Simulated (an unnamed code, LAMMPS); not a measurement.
## Glassy 83P2O5-17Al2O3 (mol %) (80 atoms): where an added charge goes

Aim: add and remove one electron in glassy 83P2O5-17Al2O3 (mol %) (80 atoms), with atoms held and relaxed, and read trapping energy and localisation.

Method: Kohn-Sham DFT, PBE, PAW (set soft_1), plane waves, in the unnamed code.

**1. The starting structure**

The cell holds 80 atoms: 20 P, 4 Al and 56 O. Its edges and angles: a = 10.199 Å, b = 10.199 Å, c = 10.199 Å, α = 90.0°, β = 90.0°, γ = 90.0°. 80 atoms (20 P, 4 Al, 56 O) placed at random at 2.43 g/cm³, melted at 4000 K for 10 ps at fixed volume with the Morse and Coulomb pair potential with partial charges (Pedone, Malavasi, Menziani, Cormack and Segre, J. Phys. Chem. B 110, 11780 (2006)). Quenched from 4000 K to 300 K at 6 K/ps and fixed volume, held 10 ps at zero pressure.

Limits known from the start: The quench rate of 6 K/ps is orders of magnitude faster than experiment, which tends to freeze in extra defects. The starting topology of bonds comes from the classical model, and needn't be the one that DFT or experiment would give. Only the Γ point is sampled, in a cell whose shortest periodic width is 10 Å.

**2. Single point at the start**

A single point comes first, to see the forces before anything moves.

Contents of input.yaml:

```yaml
crystal:
  lattice:
    - [10.19896, 0.0, 0.0]
    - [0.0, 10.19896, 0.0]
    - [0.0, 0.0, 10.19896]
  atoms:
    - { symbol: P, position: [0.39286, 0.95288, 0.86849] }
    - { symbol: P, position: [0.14788, 0.84274, 0.00962] }
    - { symbol: P, position: [0.04773, 0.02901, 0.65489] }
    - { symbol: P, position: [0.75319, 0.70918, 0.19913] }
    - { symbol: P, position: [0.17468, 0.25832, 0.51834] }
    - { symbol: P, position: [0.59492, 0.20734, 0.24517] }
    - { symbol: P, position: [0.30228, 0.13916, 0.273] }
    - { symbol: P, position: [0.6506, 0.81504, 0.47115] }
    - { symbol: P, position: [0.46179, 0.71378, 0.68188] }
    - { symbol: P, position: [0.98488, 0.01982, 0.18324] }
    - { symbol: P, position: [0.94696, 0.76063, 0.56864] }
    - { symbol: P, position: [0.26008, 0.65902, 0.23311] }
    - { symbol: P, position: [0.3547, 0.88353, 0.40268] }
    - { symbol: P, position: [0.97754, 0.31843, 0.13328] }
    - { symbol: P, position: [0.91652, 0.57205, 0.79253] }
    - { symbol: P, position: [0.14204, 0.3991, 0.89447] }
    - { symbol: P, position: [0.77375, 0.41442, 0.56805] }
    - { symbol: P, position: [0.4085, 0.1932, 0.68992] }
    - { symbol: P, position: [0.80595, 0.10687, 0.82157] }
    - { symbol: P, position: [0.69814, 0.43667, 0.07964] }
    - { symbol: Al, position: [0.46047, 0.45593, 0.86902] }
    - { symbol: Al, position: [0.6694, 0.96011, 0.0531] }
    - { symbol: Al, position: [0.67992, 0.12456, 0.54455] }
    - { symbol: Al, position: [0.03197, 0.49756, 0.39586] }
    - { symbol: O, position: [0.29811, 0.761, 0.33157] }
    - { symbol: O, position: [0.02492, 0.66805, 0.48609] }
    - { symbol: O, position: [0.92676, 0.06792, 0.73772] }
    - { symbol: O, position: [0.07674, 0.75684, 0.92215] }
    - { symbol: O, position: [0.15945, 0.56369, 0.28345] }
    - { symbol: O, position: [0.38123, 0.60181, 0.17947] }
    - { symbol: O, position: [0.23161, 0.21168, 0.3844] }
    - { symbol: O, position: [0.34712, 0.99486, 0.30006] }
    - { symbol: O, position: [0.84959, 0.47185, 0.45523] }
    - { symbol: O, position: [0.96537, 0.16707, 0.13108] }
    - { symbol: O, position: [0.07328, 0.02497, 0.30094] }
    - { symbol: O, position: [0.58644, 0.74722, 0.60207] }
    - { symbol: O, position: [0.35436, 0.6928, 0.58286] }
    - { symbol: O, position: [0.84671, 0.48013, 0.68553] }
    - { symbol: O, position: [0.08357, 0.14487, 0.56608] }
    - { symbol: O, position: [0.04045, 0.4903, 0.83046] }
    - { symbol: O, position: [0.89711, 0.70067, 0.21269] }
    - { symbol: O, position: [0.79505, 0.01595, 0.94421] }
    - { symbol: O, position: [0.51242, 0.95998, 0.96132] }
    - { symbol: O, position: [0.44215, 0.20272, 0.26553] }
    - { symbol: O, position: [0.79338, 0.26541, 0.57412] }
    - { symbol: O, position: [0.69939, 0.07514, 0.72671] }
    - { symbol: O, position: [0.68559, 0.74723, 0.33686] }
    - { symbol: O, position: [0.45229, 0.30085, 0.7842] }
    - { symbol: O, position: [0.27742, 0.90413, 0.95567] }
    - { symbol: O, position: [0.95046, 0.69161, 0.70471] }
    - { symbol: O, position: [0.08113, 0.36368, 0.03253] }
    - { symbol: O, position: [0.8251, 0.5914, 0.90554] }
    - { symbol: O, position: [0.66693, 0.19141, 0.37168] }
    - { symbol: O, position: [0.8022, 0.24164, 0.87564] }
    - { symbol: O, position: [0.80684, 0.76635, 0.52923] }
    - { symbol: O, position: [0.39167, 0.07332, 0.78237] }
    - { symbol: O, position: [0.62297, 0.08668, 0.15678] }
    - { symbol: O, position: [0.64106, 0.32815, 0.17458] }
    - { symbol: O, position: [0.99846, 0.36772, 0.27062] }
    - { symbol: O, position: [0.06347, 0.946, 0.07806] }
    - { symbol: O, position: [0.47703, 0.60112, 0.77889] }
    - { symbol: O, position: [0.28308, 0.94269, 0.51062] }
    - { symbol: O, position: [0.23828, 0.16275, 0.14154] }
    - { symbol: O, position: [0.15131, 0.99319, 0.74648] }
    - { symbol: O, position: [0.85381, 0.96768, 0.22435] }
    - { symbol: O, position: [0.713, 0.56695, 0.15764] }
    - { symbol: O, position: [0.99617, 0.90064, 0.58419] }
    - { symbol: O, position: [0.50056, 0.85913, 0.42691] }
    - { symbol: O, position: [0.58932, 0.44034, 0.98439] }
    - { symbol: O, position: [0.5018, 0.15184, 0.58573] }
    - { symbol: O, position: [0.63217, 0.44758, 0.56421] }
    - { symbol: O, position: [0.14322, 0.27726, 0.81746] }
    - { symbol: O, position: [0.20177, 0.74885, 0.11643] }
    - { symbol: O, position: [0.11128, 0.39102, 0.51206] }
    - { symbol: O, position: [0.27382, 0.46709, 0.9094] }
    - { symbol: O, position: [0.84492, 0.38444, 0.08726] }
    - { symbol: O, position: [0.69249, 0.96249, 0.49484] }
    - { symbol: O, position: [0.42114, 0.82898, 0.77477] }
    - { symbol: O, position: [0.68754, 0.79535, 0.09792] }
    - { symbol: O, position: [0.29165, 0.24816, 0.61221] }
kpoints:
  mp_grid: { grid: [1, 1, 1] }
hamiltonian:
  xc: pbe
  pseudopotentials: { kind: paw, paw: { folder: soft_1 } }
scf:
  occupations: { method: fermi_dirac, width: 0.05 }
output:
  forces: true
```

Started as:

```console
$ dft run input.yaml --threads 4 --pin off --max-ram 8192MiB --backend cpu --events-out ev --progress --plain --runs-dir out
```

Numbers of over 12 decimals in the logs are rounded to 6 here.

What it wrote:

```text
Engine: dft, x86_64-unknown-linux-gnu
Pseudopotentials: kind: paw
Pseudopotential: P, paw, valence charge 5, recommended cutoff 420 eV (normal), soft_1/P.paw
Pseudopotential: Al, paw, valence charge 3, recommended cutoff 420 eV (normal), soft_1/Al.paw
Pseudopotential: O, paw, valence charge 6, recommended cutoff 420 eV (normal), soft_1/O.paw
[... 5 lines on functional and potentials left out ...]
Crystal: 80 atoms, lattice volume = 1060.883 Å³
Basis set: ecut = 420 eV, 20719 PW (Γ), exchange–correlation on 144×144×144 points (8 copies of the dense FFT grid, shifted against one another)
Bands: 304, of which v1, the nominal top of the filled ones, is band 224 counted from 1 (223 counted from 0)
Symmetry: 1 space group operations
Space group: P1 (ITA 1), of the structure as read, at distance tolerance 1.0e-4 Å
k-points: 1
[... 7 lines on functional and potentials left out ...]
Initial density: superposition of atomic densities (chi_scale 0.1, normalization cell, long waves kept (reshape's long-wave potential 0.14 eV rms))
Initial wavefunctions: pseudopotential atomic-orbital guess
Functional: x = pbe(κ = 0.804, μ = 0.219515), c = pbe(β = 0.066725)
SCF iter   1: F=—  HF=-49108.221171 eV  |F-HF|=—  |Δ(HF+E_count)|=         —  Δρ=1.33e-1  dr2=1.71e2  ethr=3.10e-3  ⟨swp⟩=6.0  Hψ=1474  notcnv=0  defer=72
preconditioner: auto → Resta (q_TF=auto, 2.363 Å⁻¹)  ε∞=2.8  [insulator: Δε(μ)=5.532 eV  Ē_g=17.946 eV  σ=0.050 eV  W_gap=1.00  n_scr=250 (ndim 8)  ℏωp=24.1 eV  f_vac=0.121  D(μ)=0.00/eV (n_scr^D=0)  ε∞_Penn≈2.8]
SCF iter   2: F=—  HF=-49060.592980 eV  |F-HF|=—  |Δ(HF+E_count)|=    4.76e1  Δρ=4.53e-2  dr2=1.10e1  ethr=3.10e-3  ⟨swp⟩=5.0  Hψ=761  notcnv=0  defer=76
SCF iter   3: F=—  HF=-49058.744990 eV  |F-HF|=—  |Δ(HF+E_count)|=    1.85e0  Δρ=2.17e-2  dr2=3.38e0  ethr=2.45e-3  ⟨swp⟩=3.0  Hψ=305  notcnv=0  defer=32
automatic band count: iteration 3 solves 260 bands in place of 304: the levels show a gap, and the empty bands left out lie too high to hold charge; the band table lists the bands solved (type scf.n_extra_bands for more)
SCF iter   4: F=—  HF=-49058.423811 eV  |F-HF|=—  |Δ(HF+E_count)|=   3.21e-1  Δρ=9.03e-3  dr2=6.42e-1  ethr=7.55e-4  ⟨swp⟩=4.0  Hψ=419  notcnv=0  defer=32
SCF iter   5: F=—  HF=-49058.307650 eV  |F-HF|=—  |Δ(HF+E_count)|=   1.16e-1  Δρ=1.93e-3  dr2=3.65e-2  ethr=1.43e-4  ⟨swp⟩=6.0  Hψ=511  notcnv=0  defer=30
SCF iter   6: F=—  HF=-49058.322361 eV  |F-HF|=—  |Δ(HF+E_count)|=   1.47e-2  Δρ=1.11e-3  dr2=1.02e-2  ethr=8.14e-6  ⟨swp⟩=3.0  Hψ=502  notcnv=0  defer=30
SCF iter   7: F=—  HF=-49058.321993 eV  |F-HF|=—  |Δ(HF+E_count)|=   3.67e-4  Δρ=2.92e-4  dr2=8.66e-4  ethr=2.29e-6  ⟨swp⟩=3.0  Hψ=429  notcnv=0  defer=30
SCF iter   8: F=—  HF=-49058.322331 eV  |F-HF|=—  |Δ(HF+E_count)|=   3.37e-4  Δρ=9.72e-5  dr2=9.09e-5  ethr=1.93e-7  ⟨swp⟩=3.0  Hψ=474  notcnv=0  defer=30
SCF iter   9: F=—  HF=-49058.323843 eV  |F-HF|=—  |Δ(HF+E_count)|=   1.51e-3  Δρ=6.03e-5  dr2=3.03e-5  ethr=2.03e-8  ⟨swp⟩=3.0  Hψ=471  notcnv=0  defer=30
SCF iter  10: F=—  HF=-49058.323845 eV  |F-HF|=—  |Δ(HF+E_count)|=   1.83e-6  Δρ=1.34e-5  dr2=1.73e-6  ethr=6.77e-9  ⟨swp⟩=2.0  Hψ=413  notcnv=0  defer=30
SCF iter  11: F=—  HF=-49058.323846 eV  |F-HF|=—  |Δ(HF+E_count)|=   1.28e-6  Δρ=6.07e-6  dr2=3.43e-7  ethr=3.86e-10  ⟨swp⟩=3.0  Hψ=512  notcnv=0  defer=30
SCF iter  12: F=-49058.323846 eV  HF=-49058.323846 eV  |F-HF|=2.47e-8  |Δ(HF+E_count)|=   1.49e-7  Δρ=3.02e-6  dr2=8.02e-8  ethr=2.23e-11  ⟨swp⟩=6.0  Hψ=1082  notcnv=0
SCF 1 converged in 12 iterations: F = -49058.323846 eV  dr2 = 8.02e-8
  greatest PAW one-centre occupation: 0.876 electrons in one spin orbital (limit 2), on the O atom at site 27 (counted from 0), in its partial waves of l = 0
SCF converged after 12 iterations
Free energy (F): -49058.323846 eV
Harris-Foulkes:  -49058.323846 eV  (|F-HF|=2.47e-8)
Internal energy: -49058.323846 eV  (E = F + TS)
E sigma→0 (E₀):  -49058.323846 eV
Fermi energy:    4.884637 eV
--- Per-component energies (eV) ---
  E_band       = -2494.508049
  E_kinetic    = 11241.527546
  E_local      = -32652.709118  (includes V_loc(G=0)·N_el)
  E_nonlocal   = 3564.139867
  E_hartree    = 12254.969885
  E_xc         = -5655.103719
  E_vxc        = -6501.676024  (∫ρ·V_xc dr)
  E_paw        = -22197.355924  (= ΣΔE_a)
  E_vpaw       = -2655.763582  (= ΣTr[D̂ρ^β])
  E_aug_tail   = 0.044677  (compensation charges beyond the density's cutoff)
  E_ewald      = -15613.837059
  E_smearing   = -0.000000  (= −TS)
  E_closure    = -0.000000  (closes the sum)
  Σ components = -49058.323846   (vs F -49058.323846, Δ=0.00e0)
--- Forces (eV/Å), atoms counted from 1 ---
  atom   1  P      3.63327450    -4.23910017     1.56622019
  atom   2  P     -1.58502759    -3.28443284     0.43007464
  atom   3  P      0.58091967    -2.14138162     4.53721830
  atom   4  P      3.18278254     1.67939221     0.35387247
  atom   5  P     -0.60150757    -0.99303397    -0.04977930
  atom   6  P      0.78593531    -5.75404918     0.84696928
  atom   7  P     -1.30330889    -1.26729080    -5.65609807
  atom   8  P      1.12013376     3.11951206     1.72100729
  atom   9  P     -4.51577784    -2.33381072    -2.92526858
  atom  10  P     -0.78168694    -0.50251192     6.18888789
  atom  11  P     -0.07837255    -2.81430601    -1.48900294
  atom  12  P      1.03930234    -2.22876583    -3.62641333
  atom  13  P     -0.73729452    -0.89970192     2.62568459
  atom  14  P      0.08986977    -0.50192811     0.87658785
[...]
atom  79  O     -0.91595547     0.19150843    -0.30527475
  atom  80  O     -1.08997677     0.87286471     0.03908829
  max |Σ_I F_I| component: 6.08e-5 eV/Å
```

Wall time 4.3 s (4 threads of AMD EPYC 9R45, shared host); peak memory 1.3 GiB; 16 s of CPU time.

The r.m.s. force at the start is 1.6 eV/Å.

**3. Relaxation**

With the cell held, the atoms are moved downhill towards a nearby minimum.

Contents of input.yaml:

```yaml
crystal:
  lattice:
    - [10.19896, 0.0, 0.0]
    - [0.0, 10.19896, 0.0]
    - [0.0, 0.0, 10.19896]
  atoms:
    [... the 80 atom lines of step 2 ...]
kpoints:
  mp_grid: { grid: [1, 1, 1] }
hamiltonian:
  xc: pbe
  pseudopotentials: { kind: paw, paw: { folder: soft_1 } }
scf:
  occupations: { method: fermi_dirac, width: 0.05 }
output:
  forces: true
relax:
  f_tol: 0.05
  max_steps: 120
```

What it wrote:

```text
[...]
Crystal: 80 atoms, lattice volume = 1060.883 Å³
Basis set: ecut = 420 eV, 20719 PW (Γ), exchange–correlation on 144×144×144 points (8 copies of the dense FFT grid, shifted against one another)
Bands: 304, of which v1, the nominal top of the filled ones, is band 224 counted from 1 (223 counted from 0)
Symmetry: 1 space group operations
[...]
k-points: 1
[...]
SCF iter   1: F=—  HF=-49108.221171 eV  |F-HF|=—  |Δ(HF+E_count)|=         —  Δρ=1.33e-1  dr2=1.71e2  ethr=3.10e-3  ⟨swp⟩=6.0  Hψ=1474  notcnv=0  defer=72
[...]
SCF iter   8: F=—  HF=-49058.323789 eV  |F-HF|=—  |Δ(HF+E_count)|=   3.32e-4  Δρ=9.79e-5  dr2=9.24e-5  ethr=1.90e-7  ⟨swp⟩=3.0  Hψ=494  notcnv=0  defer=74
SCF iter   9: F=-49058.323834 eV  HF=-49058.323840 eV  |F-HF|=6.56e-6  |Δ(HF+E_count)|=   5.13e-5  Δρ=5.48e-5  dr2=2.59e-5  ethr=1.40e-8  ⟨swp⟩=5.0  Hψ=1019  notcnv=0
SCF 1 converged in 9 iterations: F = -49058.323834 eV  dr2 = 2.59e-5
[...]
relax step   1: F+E_penalty+E_count = -49058.32383357 eV  Δ(F+E_penalty+E_count) = +0.000e0 eV  max|allowed force component| = 6.188e0 eV/Å  Δτ_max = 0.0000 Å  (9 SCF iters, dr2 threshold 6.25e-5 eV, accepted)
[...]
relax step   2: F+E_penalty+E_count = -49061.96438994 eV  Δ(F+E_penalty+E_count) = -3.641e0 eV  max|allowed force component| = 4.727e0 eV/Å  Δτ_max = 0.1559 Å  (6 SCF iters, dr2 threshold 1.00e-4 eV, accepted)
[...]
relax step   3: F+E_penalty+E_count = -49065.84935491 eV  Δ(F+E_penalty+E_count) = -3.885e0 eV  max|allowed force component| = 1.052e0 eV/Å  Δτ_max = 0.1948 Å  (7 SCF iters, dr2 threshold 1.00e-4 eV, accepted)
relax step   4: F+E_penalty+E_count = -49066.81777303 eV  Δ(F+E_penalty+E_count) = -9.684e-1 eV  max|allowed force component| = 8.619e-1 eV/Å  Δτ_max = 0.1950 Å  (6 SCF iters, dr2 threshold 6.91e-5 eV, accepted)
relax step   5: F+E_penalty+E_count = -49067.64205951 eV  Δ(F+E_penalty+E_count) = -8.243e-1 eV  max|allowed force component| = 7.329e-1 eV/Å  Δτ_max = 0.2000 Å  (7 SCF iters, dr2 threshold 4.64e-5 eV, accepted)
relax step   6: F+E_penalty+E_count = -49068.11971374 eV  Δ(F+E_penalty+E_count) = -4.777e-1 eV  max|allowed force component| = 4.888e-1 eV/Å  Δτ_max = 0.2000 Å  (6 SCF iters, dr2 threshold 1.00e-4 eV, accepted)
relax step   7: F+E_penalty+E_count = -49068.37834104 eV  Δ(F+E_penalty+E_count) = -2.586e-1 eV  max|allowed force component| = 2.830e-1 eV/Å  Δτ_max = 0.2000 Å  (6 SCF iters, dr2 threshold 1.00e-4 eV, accepted)
relax step   8: F+E_penalty+E_count = -49068.51776095 eV  Δ(F+E_penalty+E_count) = -1.394e-1 eV  max|allowed force component| = 4.224e-1 eV/Å  Δτ_max = 0.2000 Å  (7 SCF iters, dr2 threshold 2.69e-5 eV, accepted)
relax step   9: F+E_penalty+E_count = -49068.58075513 eV  Δ(F+E_penalty+E_count) = -6.299e-2 eV  max|allowed force component| = 6.626e-1 eV/Å  Δτ_max = 0.2000 Å  (6 SCF iters, dr2 threshold 5.98e-5 eV, accepted)
relax step  10: F+E_penalty+E_count = -49068.60495520 eV  Δ(F+E_penalty+E_count) = -2.420e-2 eV  max|allowed force component| = 1.773e-1 eV/Å  Δτ_max = 0.0397 Å  (5 SCF iters, dr2 threshold 1.00e-4 eV, accepted)
relax step  11: F+E_penalty+E_count = -49068.63535473 eV  Δ(F+E_penalty+E_count) = -3.040e-2 eV  max|allowed force component| = 3.661e-1 eV/Å  Δτ_max = 0.2000 Å  (9 SCF iters, accepted)
relax step  12: F+E_penalty+E_count = -49068.65301782 eV  Δ(F+E_penalty+E_count) = -1.766e-2 eV  max|allowed force component| = 1.675e-1 eV/Å  Δτ_max = 0.0914 Å  (6 SCF iters, dr2 threshold 9.60e-6 eV, accepted)
relax step  13: F+E_penalty+E_count = -49068.68172473 eV  Δ(F+E_penalty+E_count) = -2.871e-2 eV  max|allowed force component| = 2.993e-1 eV/Å  Δτ_max = 0.1822 Å  (7 SCF iters, dr2 threshold 5.88e-6 eV, accepted)
relax step  14: F+E_penalty+E_count = -49068.73211041 eV  Δ(F+E_penalty+E_count) = -5.039e-2 eV  max|allowed force component| = 4.962e-1 eV/Å  Δτ_max = 0.1924 Å  (7 SCF iters, dr2 threshold 1.88e-5 eV, accepted)
relax step  15: F+E_penalty+E_count = -49068.74136607 eV  Δ(F+E_penalty+E_count) = -9.256e-3 eV  max|allowed force component| = 6.909e-1 eV/Å  Δτ_max = 0.1952 Å  (6 SCF iters, dr2 threshold 1.00e-4 eV, accepted)
relax step  16: F+E_penalty+E_count = -49068.97017164 eV  Δ(F+E_penalty+E_count) = -2.288e-1 eV  max|allowed force component| = 5.066e-1 eV/Å  Δτ_max = 0.2000 Å  (6 SCF iters, dr2 threshold 1.00e-4 eV, accepted)
relax step  17: F+E_penalty+E_count = -49069.14970166 eV  Δ(F+E_penalty+E_count) = -1.795e-1 eV  max|allowed force component| = 2.316e-1 eV/Å  Δτ_max = 0.2000 Å  (6 SCF iters, dr2 threshold 1.00e-4 eV, accepted)
relax step  18: F+E_penalty+E_count = -49069.17959561 eV  Δ(F+E_penalty+E_count) = -2.989e-2 eV  max|allowed force component| = 7.252e-1 eV/Å  Δτ_max = 0.1941 Å  (7 SCF iters, dr2 threshold 1.12e-5 eV, accepted)
relax step  19: F+E_penalty+E_count = -49069.26426496 eV  Δ(F+E_penalty+E_count) = -8.467e-2 eV  max|allowed force component| = 4.519e-1 eV/Å  Δτ_max = 0.2000 Å  (6 SCF iters, dr2 threshold 1.00e-4 eV, accepted)
relax step  20: F+E_penalty+E_count = -49069.22215256 eV  Δ(F+E_penalty+E_count) = +4.211e-2 eV  max|allowed force component| = 6.654e-1 eV/Å  Δτ_max = 0.2000 Å  (7 SCF iters, dr2 threshold 7.93e-5 eV, rejected (line search))
relax step  21: F+E_penalty+E_count = -49069.35441070 eV  Δ(F+E_penalty+E_count) = -9.015e-2 eV  max|allowed force component| = 2.302e-1 eV/Å  Δτ_max = 0.1000 Å  (9 SCF iters, accepted)
relax step  22: F+E_penalty+E_count = -49069.38376245 eV  Δ(F+E_penalty+E_count) = -2.935e-2 eV  max|allowed force component| = 7.008e-2 eV/Å  Δτ_max = 0.1000 Å  (6 SCF iters, dr2 threshold 1.38e-5 eV, accepted)
relax step  23: F+E_penalty+E_count = -49069.40259055 eV  Δ(F+E_penalty+E_count) = -1.883e-2 eV  max|allowed force component| = 1.179e-1 eV/Å  Δτ_max = 0.1500 Å  (9 SCF iters, accepted)
relax step  24: F+E_penalty+E_count = -49068.96042569 eV  Δ(F+E_penalty+E_count) = +4.422e-1 eV  max|allowed force component| = 1.492e0 eV/Å  Δτ_max = 0.2000 Å  (10 SCF iters, rejected (line search))
relax step  25: F+E_penalty+E_count = -49069.40680050 eV  Δ(F+E_penalty+E_count) = -4.210e-3 eV  max|allowed force component| = 1.049e-1 eV/Å  Δτ_max = 0.1000 Å  (10 SCF iters, accepted)
relax step  26: F+E_penalty+E_count = -49069.38887526 eV  Δ(F+E_penalty+E_count) = +1.793e-2 eV  max|allowed force component| = 4.495e-1 eV/Å  Δτ_max = 0.1000 Å  (7 SCF iters, dr2 threshold 8.69e-6 eV, rejected (line search))
relax step  27: F+E_penalty+E_count = -49069.41451947 eV  Δ(F+E_penalty+E_count) = -7.719e-3 eV  max|allowed force component| = 8.324e-2 eV/Å  Δτ_max = 0.0500 Å  (9 SCF iters, accepted)
relax step  28: F+E_penalty+E_count = -49069.41647042 eV  Δ(F+E_penalty+E_count) = -1.951e-3 eV  max|allowed force component| = 5.059e-2 eV/Å  Δτ_max = 0.0500 Å  (6 SCF iters, dr2 threshold 4.37e-6 eV, accepted)
[...]
relax step  29: F+E_penalty+E_count = -49069.41750442 eV  Δ(F+E_penalty+E_count) = -1.034e-3 eV  max|allowed force component| = 3.946e-2 eV/Å  Δτ_max = 0.0149 Å  (7 SCF iters, accepted)
SCF converged after 7 iterations
Free energy (F): -49069.417504 eV
[...]
Internal energy: -49069.417504 eV  (E = F + TS)
E sigma→0 (E₀):  -49069.417504 eV
Fermi energy:    5.000019 eV
[...]
Σ components = -49069.417504   (vs F -49069.417504, Δ=0.00e0)
--- Forces (eV/Å), atoms counted from 1 ---
  atom   1  P     -0.02260802    -0.00250485    -0.00175925
  atom   2  P      0.00819453     0.00205042    -0.01356018
  atom   3  P      0.00121471    -0.00271075    -0.03739449
  atom   4  P      0.00997252     0.00228257     0.00559139
[...]
atom  80  O      0.00335459    -0.00865605     0.00064874
  max |Σ_I F_I| component: 2.60e-5 eV/Å
--- Relaxed structure (29 steps of the walk, 26 accepted, 0 SCFs on fresh bases) ---
  F+E_penalty+E_count = -49069.41750442 eV   max|allowed force component| = 3.946e-2 eV/Å
  atoms:
    - { symbol: P, position: [0.421255, 0.936313, 0.877450] }
    - { symbol: P, position: [0.161034, 0.866865, 0.00539997] }
    - { symbol: P, position: [0.051645, 0.020616, 0.680936] }
    - { symbol: P, position: [0.733429, 0.691849, 0.220389] }
[...]
- { symbol: O, position: [0.290800, 0.205510, 0.642362] }
```

Wall time 86 s (4 threads); peak memory 1.3 GiB; 5.2 min of CPU time.

The relaxation converged after 29 steps, 11.1 eV below its start, with a largest force component of 0.039 eV/Å.

(Continued in part 2 of 4.)

[Logs are printed without paths, hosts, clocks, repeated set-up lines and the standing remarks that a program may print on its own settings, such as how far it seeks lower states.]

[Hosts, paths, dates, database ids (printed as entryN), source tags and the programs' standing remarks are cut or masked in the printed files.]
